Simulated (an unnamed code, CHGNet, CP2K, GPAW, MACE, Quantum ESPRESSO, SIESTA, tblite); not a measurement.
# Which run comes nearest? Void in ZrH (64 atoms)

The cell holds 64 atoms: 32 Zr and 32 H. Its edges and angles: a = 9.728 Å, b = 9.728 Å, c = 9.896 Å, α = 90.0°, β = 90.0°, γ = 90.0°. It derives from ZrH (P4_2/mmc (measured, COD)), repeated 3×3×2. P4_2/mmc (COD entry) ZrH (cell 3.243, 3.243, 4.948, 90, 90, 90), 3 x 3 x 2 conventional cells, the 4 Zr, 4 H nearest the centre removed; not relaxed, displaced by a Gaussian of 0.02 Å. Then every atom was moved at random, 0.03 Å r.m.s. a Cartesian component (hydrogen 0.6 of that). Nearest the centre at fractional (0.547, 0.545, 0.519): H55 at 2.75 Å, H41 at 2.82 Å, Zr62 at 3.01 Å, Zr37 at 3.10 Å, H39 at 3.12 Å, H35 at 3.23 Å, Zr43 at 3.41 Å, Zr34 at 3.50 Å.

Geometry: as built.

The reference, a calculation:

```
method                 : Kohn-Sham DFT, PBE, SSSP efficiency 1.3.0 pseudopotentials, plane waves (Quantum ESPRESSO 7.5); sssp-pbe-1.3.0-efficiency, cutoffs 45/360 Ry, Γ point
r.m.s. force component : 0.3871 eV/Å
longest force          : 1.804 eV/Å
pressure               : -1.537 GPa
time                   : 2.5 min on 2 MPI ranks of Arm Neoverse V1, shared host
CPU time               : 5 min
```

Runs, in no order:
A. QE PBE, sg15-1.2, 60/240 Ry: Kohn-Sham DFT, PBE, SG15 1.2 norm-conserving pseudopotentials, plane waves
B. SIESTA PBEsol, DZP, shift 0.01 Ry, mesh 300 Ry: Kohn-Sham DFT, PBEsol, PseudoDojo 0.4.1 norm-conserving pseudopotentials (converted to PSML), numerical atomic orbitals (DZP), diagonalisation
C. MACE MP-0b2 small potential: machine-learned interatomic potential MACE MP-0b2 small, trained on PBE(+U) plane-wave data
D. CP2K PBE, TZV2P-MOLOPT (SR for Zr), 600/50 Ry, diagonalisation: Kohn-Sham DFT, PBE, GTH-PBE pseudopotentials, Gaussian and plane waves, TZV2P-MOLOPT-GTH, diagonalisation
E. CP2K PBE, DZVP-MOLOPT-SR, 600/50 Ry, diagonalisation: Kohn-Sham DFT, PBE, GTH-PBE pseudopotentials, Gaussian and plane waves, DZVP-MOLOPT-SR-GTH, diagonalisation

Q: Order them from the smallest to the largest r.m.s. force difference.

A, D, E, B, C.

```tsv
run	Δ force, r.m.s. (meV/Å)	share of r.m.s. force (%)	CPU time
A. QE PBE, sg15-1.2, 60/240 Ry	1.79	0.462	7.5 min
D. CP2K PBE, TZV2P-MOLOPT (SR for Zr), 600/50 Ry, diagonalisation	4.71	1.22	-
E. CP2K PBE, DZVP-MOLOPT-SR, 600/50 Ry, diagonalisation	13.9	3.60	-
B. SIESTA PBEsol, DZP, shift 0.01 Ry, mesh 300 Ry	34.9	9.01	-
C. MACE MP-0b2 small potential	204	52.7	-
```

Machine-learned potentials mimic data converged in k, so the reference's own k-point error enters their differences. The runs have no spin polarisation, so any moments at edges, vacancies or dangling bonds can't form. The electronic-structure runs sample only Γ, in a cell whose shortest periodic width is 10 Å, which is coarse for a cell with partly filled levels.

[Logs are printed without paths, hosts, clocks, repeated set-up lines and the standing remarks that a program may print on its own settings, such as how far it seeks lower states.]

[Hosts, paths, dates, database ids (printed as entryN), source tags and the programs' standing remarks are cut or masked in the printed files.]
